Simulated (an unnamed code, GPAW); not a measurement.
# Ga2SeS (model structure) sheet: optical absorption, part 2 of 2

Aim: how much light one layer of Ga2SeS (model structure) absorbs, and at which energies. The cell was made here by substitution or stacking, whether or not such a phase is known. The cell is first relaxed with the unnamed code.

GPAW 26.7.0; DFT, LDA, plane-wave PAW (GPAW data sets), scalar-relativistic, RPA, optical limit.

So far: The starting structure; Relaxation.

### 3. Ground state

First the ground state: is it a metal or has it a gap?

This step: DFT, LDA, plane-wave PAW (GPAW data sets), scalar-relativistic, ground state (GPAW 26.7.0).

The cell differs from the one that the last finished run ended in (c 33.206 → 20.567 Å).

gs.py

```python
from ase import Atoms
from ase.dft.bandgap import bandgap
from gpaw import GPAW, PW, FermiDirac

atoms = Atoms(['Se', 'Ga', 'Ga', 'S'],
              cell=[[3.629593236629, -0.000000005679, 0.000000000000],
                    [1.814796623233, 3.143319945485, 0.000000000000],
                    [0.000000000000, 0.000000000000, 20.567396310000]],
              scaled_positions=[[1.000000000000, 0.000000000000, 0.612514997000],
                                [0.666666666667, 0.666666666667, 0.554324836600],
                                [0.666666666667, 0.666666666667, 0.437661226400],
                                [0.333333333333, 0.333333333333, 0.387485003000]],
              pbc=[True, True, False])
atoms.calc = GPAW(mode=PW(400), xc='LDA', kpts={'size': (7, 7, 1), 'gamma': True},
                  occupations=FermiDirac(0.05), maxiter=150, txt='gs.txt')
print('energy (eV)', atoms.get_potential_energy())
print('Fermi level (eV)', atoms.calc.get_fermi_level())
print('valence electrons', atoms.calc.get_number_of_electrons())
print('gap (eV)', bandgap(atoms.calc, output=None)[0])
print('direct gap (eV)', bandgap(atoms.calc, direct=True, output=None)[0])
atoms.calc.write('gs.gpw')
```

Run with:

```sh
OMP_NUM_THREADS=1 python gs.py
```

Numbers of over 12 decimals in the logs are rounded to 6 here.

What it wrote:

```text
__  _  _
 | _ |_)|_||  |
 |__||  | ||/\| - 26.7.0

Versions:
  Python: 3.12.14
  ASE:    3.29.0
  Numpy:  2.5.5
  Scipy:  1.18.1
  Libxc:  7.0.0

Input parameters:
  mode=PW(ecut=400.0),
  kpts=MonkhorstPack(size=(7, 7, 1), gamma=True),
  maxiter=150,
  occupations=Occupations(name='fermi-dirac', width=0.05, fixmagmom=False),
  xc=XC(name='LDA')

Diagonalizing LCAO Hamiltonian
Converting LCAO to pw mode

           SeGa

             Ga

        S

Atoms  # Å, Bohr magnetons
|   | symbol |        x |         y |         z |    initial magnetic moments |
| 0 |     Se | 3.629593 | -0.000000 | 12.597839 | ( 0.0000,  0.0000,  0.0000) |
| 1 |     Ga | 3.629593 |  2.095547 | 11.401019 | ( 0.0000,  0.0000,  0.0000) |
| 2 |     Ga | 3.629593 |  2.095547 |  9.001552 | ( 0.0000,  0.0000,  0.0000) |
| 3 |      S | 1.814797 |  1.047773 |  7.969558 | ( 0.0000,  0.0000,  0.0000) |

Unit cell  # Å
| periodic |        x |         y |         z |   lengths |    angles |
|      yes | 3.629593 | -0.000000 |  0.000000 |  3.629593 | 90.000000 |
|      yes | 1.814797 |  3.143320 |  0.000000 |  3.629593 | 90.000000 |
|       no | 0.000000 |  0.000000 | 20.567396 | 20.567396 | 60.000000 |

Number of symmetries: 6
Symmetry operations  # r_c * U_cc + t_c -> r_c
|   | kind |            matrix            |
| 0 |  E   |  1, 0, 0,  0, 1, 0,  0, 0, 1 |
| 1 |  σ   |  1,-1, 0,  0,-1, 0,  0, 0, 1 |
| 2 |  σ   |  0, 1, 0,  1, 0, 0,  0, 0, 1 |
| 3 |  C3  |  0,-1, 0,  1,-1, 0,  0, 0, 1 |
| 4 |  C3  | -1, 1, 0, -1, 0, 0,  0, 0, 1 |
| 5 |  σ   | -1, 0, 0, -1, 1, 0,  0, 0, 1 |

BZ-sampling:
  Number of BZ points: 49
  Number of IBZ points: 8

  Monkhorst-Pack size: [7, 7, 1]
  Monkhorst-Pack shift: [0, 0, 0]

K-points  # in reciprocal-cell coordinates
|   |                                coordinates |     weight |
| 0 | (  0.00000000,   0.00000000,   0.00000000) | 0.02040816 |
| 1 | (  0.14285714,   0.14285714,   0.00000000) | 0.12244898 |
| 2 | (  0.28571429,   0.14285714,   0.00000000) | 0.12244898 |
| 3 | (  0.28571429,   0.28571429,   0.00000000) | 0.12244898 |
| 4 | (  0.42857143,  -0.28571429,   0.00000000) | 0.12244898 |
| 5 | (  0.42857143,  -0.14285714,   0.00000000) | 0.12244898 |
| 6 | (  0.42857143,   0.28571429,   0.00000000) | 0.24489796 |
| 7 | (  0.42857143,   0.42857143,   0.00000000) | 0.12244898 |

Plane wave coefficients: 4304
Cutoff: 400.0 eV

Spin-components: 1 (collinear spins)
Bands:           15
Projectors:      20
Spin-degeneracy: 2
Datatype:        complex128

Parallelization:
  kpt:    1
  domain: 1
  band:   1

Density:
  Valence electrons: 18.0
  Components: 1
  Grid points: [18 18 96]
  Charge: 0.0  # |e|

Potential:
  Grid points: [18 18 96]

species:
  Se:
    name:    Selenium
    id:
    Z:       34.0
    valence: 6
    core:    28
    charge:  0.0  # [|e|]
    compensation charges:
      type: gauss
      rc: 0.27  # [Å]
      lmax: 2
    cutoffs:
      filter: 1.77  # [Å]
      core: 2.67  # [Å]
    projectors
    | kind |    occ | energy [eV] | rcut [Å] |
    |   4s |  2.000 |     -17.472 |    0.847 |
    |   4p |  4.000 |      -6.656 |    1.005 |
    |    s |        |       9.739 |    0.847 |
    |    p |        |      20.555 |    1.005 |
    |    d |        |       0.000 |    0.847 |

    Using partial waves for Se as LCAO basis

  Ga:
    name:    Gallium
    id:
    Z:       31.0
    valence: 3
    core:    28
    charge:  0.0  # [|e|]
    compensation charges:
      type: gauss
      rc: 0.37  # [Å]
      lmax: 2
    cutoffs:
      filter: 2.06  # [Å]
      core: 4.17  # [Å]
    projectors
    | kind |    occ | energy [eV] | rcut [Å] |
    |   4s |  2.000 |      -9.167 |    1.164 |
    |   4p |  1.000 |      -2.734 |    1.164 |
    |    s |        |      18.045 |    1.164 |
    |    p |        |      24.478 |    1.164 |
    |    d |        |       0.000 |    1.164 |

    Using partial waves for Ga as LCAO basis

  S:
    name:    Sulfur
    id:
    Z:       16.0
    valence: 6
    core:    10
    charge:  0.0  # [|e|]
    compensation charges:
      type: gauss
      rc: 0.24  # [Å]
      lmax: 2
    cutoffs:
      filter: 1.77  # [Å]
      core: 1.66  # [Å]
    projectors
    | kind |    occ | energy [eV] | rcut [Å] |
    |   3s |  2.000 |     -17.278 |    0.974 |
    |   3p |  4.000 |      -7.106 |    0.979 |
    |    s |        |       9.933 |    0.974 |
    |    p |        |      20.105 |    0.979 |
    |    d |        |       0.000 |    0.900 |

    Using partial waves for S as LCAO basis

Reference energy: -182457.869790  # eV

eigensolver:
  PPCG
  Converge bands: occupied
  niter=2

density mixing:
  MSR1-Mixer
  Pratt-step length: 0.05
  Maximum mixing coefficient: 0.75
  Old densities: 10
  SVD Regularization: 0.005
  Good broyden scale: 1.0
  Trust region scale: 1.0
  Backstep threshold: 4.0
  History deletion threshold: 6.0
  Fourier metric: weight=20.0, sigma=0.015

occupation numbers:
  Fermi-Dirac:
    width: 0.0500  # eV

poisson solver:
  ecut: 3200.0  # eV

xc functional:
  name: None

convergence criteria:
- Maximum [total energy] change in last 3 cyles: 0.0005 eV / valence electron
- Maximum integral of absolute [dens]ity change: 0.0001 electrons / valence electron
- Maximum integral of absolute [eigenst]ate change: 4e-08 eV^2 / valence electron
maximum number of iterations: 150

SCF iterations
|iter     |      energy | eigst |  dens |
|iter:   1||  -18.510742 | -0.32 |       |
|iter:   2||  -18.471106 | -1.81 | -0.95 |
|iter:   3||  -18.287859 | -1.70 | -0.99 |
|iter:   4||  -18.242327 | -1.95 | -1.40 |
|iter:   5||  -18.213654 | -2.74 | -1.68 |
|iter:   6||  -18.205824 | -3.15 | -1.96 |
|iter:   7||  -18.202668 | -3.81 | -2.16 |
|iter:   8||  -18.202666c| -4.90 | -2.90 |
|iter:   9||  -18.202667c| -5.76 | -3.44 |
|iter:  10||  -18.202667c| -6.30 | -3.95 |
|iter:  11||  -18.202667c| -6.95 | -4.68c|
|iter:  12||  -18.202667c| -7.38 | -5.16c|
|iter:  13||  -18.202667c| -7.77c| -5.60c|

Converged in 13 steps
Energy contributions relative to reference atoms: (reference = -182457.869790)

Energy contributions:
  Kinetic:          49.722373
  Coulomb:         -44.558023
  Zero:              0.022677
  External:          0.000000
  Xc:              -23.389695
  Entropy:          -0.000000
  Spinorbit:         0.000000
  ----------------------------
  Free energy:     -18.202667
  Extrapolated:    -18.202667

dipole moment: (-18.168972, -10.489861, 0.020256)  # |e|*Ang

Fermi level: -1.246
Eigenvalues  # (at kpt = [0.000, 0.000, 0.000])
| band index |      eig [eV] | occ [0-2] |
|          0 |       -16.004 |     2.000 |
|          1 |       -15.764 |     2.000 |
|          2 |        -8.598 |     2.000 |
|          3 |        -5.802 |     2.000 |
|          4 |        -3.513 |     2.000 |
|          5 |        -3.513 |     2.000 |
|          6 |        -2.517 |     2.000 |
|          7 |        -2.517 |     2.000 |
|          8 |        -2.501 |     2.000 |
|          9 |        -0.135 |     0.000 |
|         10 |         1.077 |     0.000 |
|         11 |         2.698 |     0.000 |
|         12 |         2.698 |     0.000 |
|         13 |         3.290 |     0.000 |
|         14 |         3.404 |     0.000 |

Gap: 2.241 eV
Transition (v -> c):
  (s=0, k=1, n=8, [0.14, 0.14, 0.00]) -> (s=0, k=0, n=9, [0.00, 0.00, 0.00])
Direct/indirect transitions are different
Direct gap: 2.366 eV
Transition at: (s=0, k=0, n=8, [0.00, 0.00, 0.00])
vacuum-level: 3.824  # V

--- standard output ---
energy (eV) -18.202667
Fermi level (eV) -1.245850
valence electrons 18.0
gap (eV) 2.240791
direct gap (eV) 2.365926
```

This step gave:

```
energy                 : -18.20 eV
Fermi energy           : -1.246 eV
gap on the k-mesh      : 2.241 eV
direct gap on the mesh : 2.366 eV
electrons              : 18
```

There is a gap, 2.24 eV on this mesh (points off the mesh can give less), so no carriers' term is needed.

### 4. Bands for the response

At the fixed density, many empty bands are solved on the mesh of the response, since the spectrum sums over them.

This step: DFT, LDA, plane-wave PAW (GPAW data sets), scalar-relativistic, bands at fixed density (GPAW 26.7.0).

nscf.py

```python
from ase.dft.bandgap import bandgap
from gpaw import GPAW, FermiDirac

calc = GPAW('gs.gpw').fixed_density(kpts={'size': (20, 20, 1), 'gamma': True}, nbands=58, convergence={'bands': 52},
                                    occupations=FermiDirac(0.001), txt='nscf.txt')
print('gap (eV)', bandgap(calc, output=None)[0])
print('direct gap (eV)', bandgap(calc, direct=True, output=None)[0])
print('top band over the Fermi level (eV)', min(calc.get_eigenvalues(kpt=k)[51] for k in range(len(calc.get_ibz_k_points()))) - calc.get_fermi_level())
calc.write('full.gpw', mode='all')
```

Run with:

```sh
OMP_NUM_THREADS=1 python nscf.py
```

What it wrote:

```text
Diagonalizing LCAO Hamiltonian
Converting LCAO to pw mode
convergence criteria:
- Maximum integral of absolute [eigenst]ate change: 4e-08 eV^2 / valence electron
maximum number of iterations: 150

SCF iterations
|iter     |      energy | eigst |  dens |
|iter:   1||             | +3.62 |       |
|iter:   2||             | +2.27 |       |
|iter:   3||             | +1.27 |       |
|iter:   4||             | +0.05 |       |
|iter:   5||             | -0.99 |       |
|iter:   6||             | -1.84 |       |
|iter:   7||             | -2.62 |       |
|iter:   8||             | -3.37 |       |
|iter:   9||             | -4.08 |       |
|iter:  10||             | -4.80 |       |
|iter:  11||             | -5.47 |       |
|iter:  12||             | -6.14 |       |
|iter:  13||             | -6.69 |       |
|iter:  14||             | -7.22 |       |
|iter:  15||             | -7.56c|       |
SCF steps: 15
  __  _  _
 | _ |_)|_||  |
 |__||  | ||/\| - 26.7.0

Versions:
  Python: 3.12.14
  ASE:    3.29.0
  Numpy:  2.5.5
  Scipy:  1.18.1
  Libxc:  7.0.0

Input parameters:
  mode=PW(ecut=400.0),
  convergence={'bands': 52},
  gpts=array([18, 18, 96]),
  kpts=MonkhorstPack(size=(20, 20, 1), gamma=True),
  maxiter=150,
  nbands=58,
  occupations=Occupations(name='fermi-dirac', width=0.001, fixmagmom=False),
  parallel={},
  xc=XC(name='LDA')

--- standard output ---
gap (eV) 2.230035
direct gap (eV) 2.365926
top band over the Fermi level (eV) 17.741337
```

This step gave:

```
gap on the k-mesh : 2.230 eV
```

### 5. Dielectric function, RPA

Transitions between filled and empty bands, summed over the zone, give the optical response, so mesh, band count and broadening shape it.

The induced potential is part of this response.

This step: DFT, LDA, plane-wave PAW (GPAW data sets), scalar-relativistic, RPA, optical limit (GPAW 26.7.0).

df.py

```python
from gpaw.response.df import DielectricFunction

df = DielectricFunction('full.gpw', frequencies={'type': 'nonlinear', 'domega0': 0.03, 'omega2': 8},
                        ecut=50,
                        eta=0.05,
                        nbands=52,
                        truncation='2D',
                        txt='df.txt')
for direction in ['x', 'z']:
    df.get_polarizability(xc='RPA', direction=direction, filename=f'df_{direction}.csv')
```

Run with:

```sh
OMP_NUM_THREADS=1 python df.py
```

What it wrote:

```text
Using integrator: PointIntegrator
NonLinearFrequencyDescriptor(from 0.000 to 35.033 eV, 416 points)
Nonperiodic BCs:  [False False  True]
Using integrator: PointIntegrator
NonLinearFrequencyDescriptor(from 0.000 to 35.033 eV, 416 points)
Nonperiodic BCs:  [False False  True]

Calculating chi0 body with:
    Ground state adapter containing:
    Number of spins: 1
    Number of kpoints: 400
    Number of irreducible kpoints: 44
    Number of completely occupied states: 9
    Number of partially occupied states: 9

    Linear response parametrization:
    q_c: [0.0, 0.0, 0.0]
    Number of frequency points: 416
    Planewave cutoff: 50.0
    Number of bands: 52
    Number of planewaves: 179
    Broadening (eta): 0.05

Integrating chi0 body.

Symmetries of q_c:
    Direct symmetries (Uq -> q): 6
    Indirect symmetries (TUq -> q): 6
In total 12 allowed symmetries.

44 groups of equivalent kpoints. 89.0% reduction.

Integral kind: spectral function

Calculating chi0 optical extensions with:
    Ground state adapter containing:
    Number of spins: 1
    Number of kpoints: 400
    Number of irreducible kpoints: 44
    Number of completely occupied states: 9
    Number of partially occupied states: 9

    Linear response parametrization:
    Number of frequency points: 416
    Planewave cutoff: 50.0
    Number of bands: 52
    Number of planewaves: 179
    Broadening (eta): 0.05
Integrating chi0 head and wings.

Symmetries of q_c:
    Direct symmetries (Uq -> q): 6
    Indirect symmetries (TUq -> q): 6
In total 12 allowed symmetries.

44 groups of equivalent kpoints. 89.0% reduction.

Integral kind: spectral function wings
```

Read-outs, printed or worked out from the files:

```
static polarisability along x : 3.819 Å
```

Some rows of df_x.csv (energy; Re and Im without local fields; Re and Im with them):

```text
0.000000, 4.410887, -0.000000, 3.818644, -0.000000
0.460735, 4.451051, 0.008832, 3.852502, 0.007446
0.943989, 4.586623, 0.019681, 3.966876, 0.016615
1.451455, 4.862308, 0.036000, 4.200030, 0.030514
1.984998, 5.404950, 0.072571, 4.663417, 0.062676
2.546682, 6.608381, 0.476850, 5.695395, 0.449167
3.138794, 6.959091, 2.539950, 6.024312, 2.128443
3.763875, 8.882283, 4.743525, 7.541515, 4.096262
4.424758, 6.868494, 5.298017, 4.971419, 4.524826
5.124608, 0.097241, 13.607693, 2.066046, 9.757775
5.866977, -2.138294, 8.692893, -0.405794, 7.338709
6.655862, -3.604011, 3.220689, -3.375031, 3.305417
7.495775, -2.442945, 2.942234, -1.991512, 2.664924
8.391833, -2.329881, 1.809766, -2.087988, 1.667504
9.349861, -1.625571, 1.809526, -1.208430, 1.326869
10.376517, -1.706385, 1.314909, -1.121753, 1.191839
11.479449, -1.685629, 0.850834, -1.281711, 1.115891
12.667487, -1.325366, 0.414488, -1.220873, 0.580629
13.950874, -0.950462, 0.276738, -0.886851, 0.314915
```

The absorbance of the free sheet, E ∥ x has structure finer than the step of the table below, so its rows give means over 0.5 eV, whole bins alone (the curve runs from 0 to 15.0 eV). Peaks (eV: height): 4.11: 14.8, 4.93: 25.3, 6.02: 22.8, 6.99: 15.4, 7.67: 12.3.

Sum at mesh points, not converged in k; values under the direct gap are tails of Lorentzian lines. The absorbance of the free sheet, E ∥ x by photon energy; means over each step:

photon energy (eV), absorbance of the free sheet, E ∥ x (%) and a bar:
```
      0.5        0.0 
      1.0        0.0 
      1.5        0.0 
      2.0        0.1 
      2.5        0.8 #
      3.0        2.5 ###
      3.5        5.5 #######
      4.0       12.0 ################
      4.5       13.2 #################
      5.0       23.0 ##############################
      5.5       22.7 ##############################
      6.0       21.6 ############################
      6.5       16.8 ######################
      7.0       13.2 #################
      7.5       10.8 ##############
      8.0        9.7 #############
      8.5        7.7 ##########
      9.0        7.0 #########
      9.5        7.4 ##########
     10.0        7.4 ##########
     10.5        7.4 ##########
     11.0        7.4 ##########
     11.5        6.9 #########
     12.0        5.5 #######
     12.5        4.7 ######
     13.0        3.8 #####
     13.5        3.3 ####
     14.0        3.0 ####
     14.5        2.9 ####
```

The Im polarisability per area has structure finer than the step of the table below, so its rows give means over 0.5 eV, whole bins alone (the curve runs from 0 to 15.0 eV). Peaks (eV: height): E ∥ x 4.11: 6.70, 4.93: 11.1; E ∥ z 6.66: 0.164, 13.00: 0.468, 14.68: 0.576.

Sum at mesh points, not converged in k; values under the direct gap are tails of Lorentzian lines. Table of Im polarisability per area by photon energy; means over each step:

| photon energy (eV) | E ∥ x (Å) | E ∥ z (Å) |
| --- | --- | --- |
| 0.5 | 0.00818 | 1.7e-4 |
| 1.0 | 0.0180 | 3.5e-4 |
| 1.5 | 0.0329 | 6.0e-4 |
| 2.0 | 0.0727 | 0.00119 |
| 2.5 | 0.493 | 0.00790 |
| 3.0 | 1.34 | 0.0213 |
| 3.5 | 2.64 | 0.0322 |
| 4.0 | 5.42 | 0.0211 |
| 4.5 | 5.40 | 0.0371 |
| 5.0 | 9.69 | 0.0288 |
| 5.5 | 8.60 | 0.0409 |
| 6.0 | 7.37 | 0.108 |
| 6.5 | 5.03 | 0.135 |
| 7.0 | 3.45 | 0.122 |
| 7.5 | 2.56 | 0.0804 |
| 8.0 | 2.14 | 0.0656 |
| 8.5 | 1.54 | 0.0561 |
| 9.0 | 1.32 | 0.0957 |
| 9.5 | 1.33 | 0.164 |
| 10.0 | 1.25 | 0.203 |
| 10.5 | 1.20 | 0.245 |
| 11.0 | 1.15 | 0.289 |
| 11.5 | 1.02 | 0.317 |
| 12.0 | 0.759 | 0.324 |
| 12.5 | 0.627 | 0.332 |
| 13.0 | 0.481 | 0.403 |
| 13.5 | 0.394 | 0.379 |
| 14.0 | 0.352 | 0.507 |
| 14.5 | 0.326 | 0.546 |

### 6. What came out

| Property | Result |
| --- | --- |
| static polarisability along x | 3.82 Å |

**Reading.** At this level (LDA, RPA) the Ga2SeS sheet has a static in-plane polarisability of 3.82 Å and absorbs 0.2 % of green light at normal incidence. On the mesh the gap is 2.23 eV and the least direct gap 2.37 eV, so on this mesh the band edges lie at different points. Excitons and phonon-assisted transitions are missing; LDA gaps are as a rule too small, which pulls the onset down and the polarisability up. GPAW gives the polarisability directly, with the Coulomb interaction cut off across the sheet. The mesh misses the corner K of the hexagonal zone, so gaps read from it can be too wide where band edges lie there. The sum runs over mesh points 0.10 Å⁻¹ apart with no interpolation, so peaks are partly noise of the mesh and static values carry its error. Besides steps told in other documents, this task had 1 step that the program refused or didn't finish; those not told in a step above aren't shown.

[Machine, clock and banner lines and Python warnings are left out of the logs.]

[Logs are printed without paths, hosts, clocks, repeated set-up lines and the standing remarks that a program may print on its own settings, such as how far it seeks lower states.]

[Hosts, paths, dates, database ids (printed as entryN), source tags and the programs' standing remarks are cut or masked in the printed files.]
